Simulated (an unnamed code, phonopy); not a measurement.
# RbBr: free energy at 300 K against volume, fitted and tested on a withheld row

The database entry behind the starting cell differs from later determinations by our own check (about 0.5 % short), so it need not match the best structure at ambient conditions.

System: RbBr, 1 Rb and 1 Br in the cell, space group Fm-3m. From the study “Quasi-harmonic thermodynamics of RbBr (Fm-3m)”.

Method: DFT PBE+D3(BJ), scalar-relativistic, plane waves, PAW (unnamed code). Settings shared by all rows: 8×8×8 k-mesh, fixed occupations.

Results; the value marked ? is withheld:

| volume (Å³/atom) | free energy at 300 K (meV/atom) |
| --- | --- |
| 40.821 | 4.90 |
| 41.437 | 3.58 |
| 42.185 | ? |
| 42.885 | 3.18 |
| 43.595 | 4.20 |
| 44.318 | 5.93 |

Choose a law, fit it, and give the withheld free energy at 300 K (volume = 42.185 Å³/atom).

**Law.** Energy against volume follows the Birch–Murnaghan form, which is a polynomial in the Eulerian strain: second order (which fixes B′ at 4), a parabola in t = (V/42.885)^(−2/3) − 1. In symbols, E = c0 + c1 t + c2 t², with free energy at 300 K in meV/atom.

**Fit.** Least squares on 5 rows gives c0 = 3.18, c1 = -57.095 and c2 = 3238.49.

| volume (Å³/atom) | t | computed | fit | computed − fit |
| --- | --- | --- | --- | --- |
| 40.821 | 0.03343 | 4.90 | 4.891 | 0.009 |
| 41.437 | 0.023163 | 3.58 | 3.595 | -0.015 |
| 42.885 | 0 | 3.18 | 3.180 | 0.000 |
| 43.595 | -0.010887 | 4.20 | 4.185 | 0.015 |
| 44.318 | -0.021674 | 5.93 | 5.939 | -0.009 |

The slope vanishes at t = 0.008815, so the minimum lies at V = 42.885 × (1 + t)^(−3/2) = 42.32 Å³/atom. There B = V d²E/dV² = (4/9)(1 + t)² (d²E/dt²) / V = 11.1 GPa.

**Prediction.** At volume = 42.185 Å³/atom, t = 0.011032, so the law predicts 2.944 meV/atom. The computed value is 2.93 meV/atom, 0.014 below the prediction. The row lies between fitted rows, so this is an interpolation. The miss is 1.3 times the rms residual of the fit, 0.011.

Wall times in the study that this comes from, which may hold more runs than are used here (unnamed code, PBE+D3(BJ), RbBr, 2 atoms, k-mesh 8×8×8), all on 4 threads of Arm Neoverse V2, shared host:

| run | cutoff | q-mesh | wall time |
| --- | --- | --- | --- |
| cell relaxation | 420 eV | – | 2.8 s |
| DFPT phonons and thermal expansion | 487.2 eV | 4×4×4 | 14 min |

[Hosts, paths, dates, database ids (printed as entryN), source tags and the programs' standing remarks are cut or masked in the printed files.]

[A step with changed settings may run another functional than the one named; its input shows which.]
